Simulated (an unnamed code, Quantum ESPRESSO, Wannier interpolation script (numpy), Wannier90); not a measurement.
# Fe: anomalous Hall and Nernst conductivities from Wannier functions, part 2 of 2

Aim: the intrinsic anomalous Hall and Nernst conductivities of Fe, and how far they are converged.

Quantum ESPRESSO and Wannier90; PBEsol, plane waves, spinors with spin–orbit coupling; Wannier interpolation.

So far. Step 2 (Self-consistent run): The run ends ferromagnetic, in the typed pattern.

## (10) Sums over the zone

The Berry curvature peaks sharply where spin–orbit coupling splits states near the Fermi energy, so the sum is repeated on finer meshes, and a temperature smooths the occupation step.

A script takes Wannier90's subspace and gauge as they are, with no iterations of its own, and reads the exact spin matrices. Pairs of states closer than 0.02 eV are damped in the spin and orbital sums (the key broadening serves the optics alone). Meshes are rounded to multiples of the Wannier mesh, and the results are averaged over the point group, which imposes its zeros and equalities. The key l_leaves_out drops the listed p shells from the orbital operator. Vectors are given as (σ_yz, σ_zx, σ_xy). The axis is that of the majority spin, which the programs print as a positive magnetization (up less down electrons); the magnetic moment of electrons points against their spin, so papers that count along it give the other sign.

berry.in

```
seed = w
model = wannier90
reduce_mesh = true
fermi_energy = 18.19856
temperature = 300
threads = 4
electrons = 8
moments = 0.000 0.000 2.207
meshes = 49 49 49  105 105 105  154 154 154
outer_window = 9.52 69.79
frozen_window = 9.52 21.2
l_leaves_out = 2  # p shells of the metals
broadening = 0.05
plane = -0.5 -0.5 -0.0  1 0 0  0 1 0
plane_points = 61
node_window = 0.2
node_mesh = 14
```

On the command line:

```console
> python berry.py berry.in
```

Wall time 2.9 min (4 threads of Arm Neoverse N1, shared host); peak memory 0.49 GiB; 11 min of CPU time.

The model follows the run's bands within 1.5 eV of the Fermi energy to 7.1 meV r.m.s. and 54 meV at worst, inside the 50 and 400 meV that were set as limits.

On the meshes from coarse to fine the Hall conductivity along the spin axis at 300 K reads -733, -718 and -710 S/cm. The last step changes it by about 1 %, so at the Fermi energy the sum has settled for this model.

On the meshes from coarse to fine the spin Hall component z:xy at 300 K reads 129, 129 and 125 (hbar/e) S/cm. The last step changes it by about 4 %.

T = 300 K, mesh [154, 154, 154]. Anomalous Hall conductivity, xy against shift of the Fermi energy, zero at the neutral filling:

```
shift of the Fermi energy (eV)  anomalous Hall conductivity, xy (S/cm)
                         -1.50                                     446
                         -1.40                                    -224
                         -1.35                                    -303
                         -1.25                                    -559
                         -1.20                                    -792
                         -1.10                                   -1036
                         -1.00                                    -950
                         -0.95                                   -1008
                         -0.85                                   -14.3
                         -0.75                                     409
                         -0.70                                     358
                         -0.60                                    11.2
                         -0.55                                   -90.9
                         -0.45                                    -344
                         -0.35                                    -664
                         -0.30                                    -697
                         -0.20                                    -639
                         -0.10                                    -666
                         -0.05                                    -693
                          0.00                                    -710
                          0.05                                    -711
                          0.10                                    -660
                          0.20                                    -610
                          0.30                                    -677
                          0.35                                    -688
                          0.45                                    -368
                          0.55                                    -413
                          0.60                                    -412
                          0.70                                    -392
                          0.75                                    -381
                          0.85                                    -386
                          0.95                                    -389
                          1.00                                    -396
                          1.10                                    -407
                          1.20                                    -420
                          1.25                                    -428
                          1.35                                    -459
                          1.40                                    -471
                          1.50                                    -387
```

T = 300 K, mesh [154, 154, 154]. The spin Hall conductivity, z:xy by shift of the Fermi energy, zero at the neutral filling:

shift of the Fermi energy (eV), spin Hall conductivity, z:xy ((hbar/e) S/cm) and a bar from the least value:
```
    -1.50       -254 
    -1.35       -261 
    -1.20       -199 ###
    -1.05        -36 ###########
    -0.95        354 ##############################
    -0.80        129 ###################
    -0.65         33 ##############
    -0.50         33 ##############
    -0.35        -65 ##########
    -0.20         34 ##############
    -0.05        105 ##################
     0.00        125 ###################
     0.05        130 ###################
     0.20         69 ################
     0.35         57 ###############
     0.50        -50 ##########
     0.65        -56 ##########
     0.80        -43 ###########
     0.95        -27 ###########
     1.05        -17 ############
     1.20          3 #############
     1.35         44 ###############
     1.50         91 #################
```

The orbital current is built from atom-centred L of d and f shells and p of p-block atoms; its size, and at times its sign, hang on that choice and on the model.

T = 300 K, mesh [154, 154, 154]. Table of orbital Hall conductivity, z:xy by shift of the Fermi energy, zero at the neutral filling:

shift of the Fermi energy (eV), orbital Hall conductivity, z:xy ((hbar/e) S/cm) and a bar from the least value:
```
    -1.50       3507 #############################
    -1.35       3276 ##########################
    -1.20       3278 ##########################
    -1.05       3560 ##############################
    -0.95       3020 ######################
    -0.80       2255 ##########
    -0.65       2242 ##########
    -0.50       2244 ##########
    -0.35       2239 ##########
    -0.20       2234 ##########
    -0.05       2139 #########
     0.00       2102 ########
     0.05       2063 #######
     0.20       1950 ######
     0.35       1773 ###
     0.50       1728 ##
     0.65       1730 ##
     0.80       1713 ##
     0.95       1691 ##
     1.05       1675 ##
     1.20       1656 #
     1.35       1678 ##
     1.50       1569
```

Sign(Ω) log10(1 + |Ω|/Å²), Ω along z of the filled states over k along [1.0, 0.0, 0.0] and k along [0.0, 1.0, 0.0].

Ten even steps from '0' (0.000) to '9' (0.562), each cell a mean:
```
540110000111244321110000001004
140111111112359600000000000100
110001111122223410000000000001
011000000000000010000000000000
001100000000000000000000000000
001100000000000000000000000000
011200000001111100000000000000
111200000111222210000000000001
122200000122112321000000000011
244200001121000012110000011002
478200001132000000321000013633
336310000123000000231100002874
200110000011210000121100002442
110000000000123211221000002221
100000000000012222111000002111
000000000000001111100000002110
000000000000000000000000001100
000000000000000000000000001100
000000000000010000000000000110
100000000000014322221111100011
001000000000006953211111111041
400100000011123442111000011045
```
Columns: k along [1.0, 0.0, 0.0] from -0.5 to 0.5; rows upwards: k along [0.0, 1.0, 0.0] from -0.5 to 0.5.

Touching points found near the Fermi energy:

```
     k1       k2       k3  lower band of the model  E - EF (eV)  Chern number (0: line or unresolved)
-0.2511   0.2511   0.4265                        7        0.051                                     0
 0.2511  -0.2511   0.4265                        7        0.051                                     0
-0.4726  -0.4726   0.4726                        6        0.093                                     1
-0.4434   0.4434   0.2583                        7        0.122                                     0
-0.4311   0.4311   0.2532                        7        0.072                                     0
 0.4311  -0.4311   0.2532                        7        0.072                                     0
-0.3958   0.3958  -0.2336                        7       -0.111                                     0
 0.3958  -0.3958  -0.2336                        7       -0.111                                     0
 0.2288   0.2288  -0.2288                        9       -0.034                                     0
-0.2228   0.2228  -0.2513                        9        0.024                                     0
 0.2228  -0.2228  -0.2513                        9        0.024                                     0
 0.2642  -0.2642  -0.4627                        7        0.183                                     0
-0.2642   0.2642  -0.4627                        7        0.183                                     0
-0.2288  -0.2288   0.2288                        9       -0.034                                     0
-0.2625   0.2625  -0.4563                        7        0.165                                     0
 0.2625  -0.2625  -0.4563                        7        0.165                                     0
-0.2609   0.2609  -0.2219                        9        0.076                                     0
 0.2609  -0.2609  -0.2219                        9        0.076                                     0
 0.4127  -0.4127    0.244                        7       -0.017                                     0
-0.4127   0.4127    0.244                        7       -0.017                                     0
-0.4694   0.4694   0.2657                        7        0.199                                     0
 0.4694  -0.4694   0.2657                        7        0.199                                     0
```

Lorentzian half width 0.05 eV; sound only where both levels lie in the frozen window. Interband conductivity against photon energy:

```
photon energy (eV)  Re xx = Re yy (S/cm)  Re zz (S/cm)  Re xy (S/cm)  Im xy (S/cm)
            0.0000                  2101          2201          -662             0
            0.2500                  2224          2297          -493          -248
            0.5000                  3274          3282          -379          -231
            0.7500                  4183          4222          -379          -263
            1.0000                  4861          4873          -288          -333
            1.2500                  4956          4952          -187          -328
            1.5000                  5126          5125          -142          -302
            1.7500                  5417          5411          -128          -286
            2.0000                  6359          6349          -121          -314
            2.2500                  6899          6882           -64          -351
            2.5000                  7977          7960            57          -415
            2.7500                  9345          9313           116          -263
            3.0000                  9888          9868           119          -225
            3.2500                  9323          9323           140          -168
            3.5000                  8316          8321           158          -147
            3.7500                  6330          6330           141           -53
            4.0000                  4506          4507            83           -71
            4.2500                  3604          3599            68           -52
            4.5000                  3067          3066            53           -57
            4.7500                  3137          3144            37           -71
            5.0000                  3574          3572            66           -86
            5.2500                  3656          3655            82           -93
            5.5000                  3047          3047            92           -67
            5.7500                  2732          2734            97           -57
            6.0000                  2492          2492           107           -57
```

## (11) Spin Hall conductivity by postw90

postw90 gives one component by its own formula, as a check of size and sign.

w.win

```
(the same file with)
berry = true
berry_task = shc
shc_method = qiao
berry_kmesh = 42 42 42
shc_alpha = 1
shc_beta = 2
shc_gamma = 3
kubo_adpt_smr = false
kubo_smr_fixed_en_width = 0.05
fermi_energy_min = 17.1986
fermi_energy_max = 19.1986
fermi_energy_step = 0.1
```

On the command line:

```console
> OMP_NUM_THREADS=1 mpirun -n 4 postw90.x w > shc.out
```

T = 0 K, mesh [42, 42, 42]. Spin Hall conductivity, z:xy against shift of the Fermi energy, zero at the Fermi energy typed for the model:

```
shift of the Fermi energy (eV)  spin Hall conductivity, z:xy ((hbar/e) S/cm)
                        -1.000                                         -76.4
                        -0.900                                           628
                        -0.800                                           124
                        -0.700                                         -85.3
                        -0.600                                          58.1
                        -0.500                                          30.6
                        -0.400                                          14.3
                        -0.300                                         -88.5
                        -0.200                                          11.6
                        -0.100                                            76
                         0.000                                          39.4
                         0.100                                          85.6
                         0.200                                           563
                         0.300                                          39.1
                         0.400                                          23.8
                         0.500                                         -45.1
                         0.600                                         -52.5
                         0.700                                         -80.7
                         0.800                                         -69.6
                         0.900                                         -46.4
                         1.000                                         -31.3
```

The scan is centred on the Fermi energy typed for the model. At zero temperature and on this coarse mesh it is a rough check: at zero shift it gives 39.4, and the dense sum at 300 K gave 125 for this component. The two also damp close pairs of states differently (0.05 and 0.02 eV), which matters where spin–orbit splittings are that small.

## (12) A check by hand

The volume an atom is 11.46 Å³, and its cube root, d = 2.25 Å, serves as a length scale. One conductance quantum over that length gives (e²/h)/d = 3.874×10⁻⁵ S / 2.25×10⁻⁸ cm = 1722 S/cm. The computed -710 S/cm is -0.41 of that. For a sample with a resistivity of 50 μΩ cm (σ = 2×10⁴ S/cm, a value assumed for the example) the Hall angle would be -710/20000 = -3.5 %.

## (13) Summary of results

* state: ferromagnetic
* anomalous Hall conductivity at 300 K (yz, zx, xy): 0, 0, -710 S/cm
* anomalous Nernst conductivity at 300 K: 0, 0, 0.12 A/(m K), in doubt
* spin Hall conductivity z:xy (spin:current,field) at 300 K: 125 (hbar/e) S/cm
* Wannier functions: 18, miss along the path 7.1 meV r.m.s. near the Fermi energy

**Reading.** At 300 K the intrinsic Hall conductivity along the spin axis is -710 S/cm. The spin Hall conductivity z:xy is 125 (hbar/e) S/cm (in doubt, see below). In doubt: the Nernst value (not converged in the mesh) and the spin Hall value (on the coarsest mesh the averaging over the point group removed a part that isn't small against it). A shift of the Fermi energy by ±0.1 eV moves the largest component between -711 and -660 S/cm. The curvature on the map reaches about 6.4 Å². The search found 1 touching points with a Chern number within 0.2 eV of the Fermi energy; their charges sum to +1, so the list is not whole. In the results only the spin Hall component with the spin along the moments is given; where spin–orbit splittings are small, it also hangs on the damping of close pairs (0.02 eV here). Only the intrinsic part is computed; wherever there are carriers, scattering adds side-jump and skew parts of either sign. The typed magnetic state was kept.

Computed beside measured (counted along the magnetisation):

```
   run  computed (S/cm)  measured  ratio
PBEsol              710      1032   0.69
```

How well it matches: The last run gives 0.69 of the measured value, the right size but not more. The cited paper computes 753 S/cm itself, close to the value here, so the miss is not peculiar to this run. The direction of the moments in the measurement isn't matched here. Measured values hold side-jump and skew-scattering parts, disorder and temperature, and differ between samples; the intrinsic part is sensitive to where the functional puts states near the Fermi energy.

[Logs and program files are shortened in this print: banners, set-up blocks, solver, clock and traceback lines can be left out without a mark of their own.]

[Logs are printed without paths, hosts, clocks, repeated set-up lines and the standing remarks that a program may print on its own settings, such as how far it seeks lower states.]

[Hosts, paths, dates, database ids (printed as entryN), source tags and the programs' standing remarks are cut or masked in the printed files.]

[Where a cell is said to come from a database of computed structures, the database is the Materials Project.]

[Lattice constants of own cells that a recipe calls measured were typed without a cited source.]

[This study's Quantum ESPRESSO runs used version 7.5.]
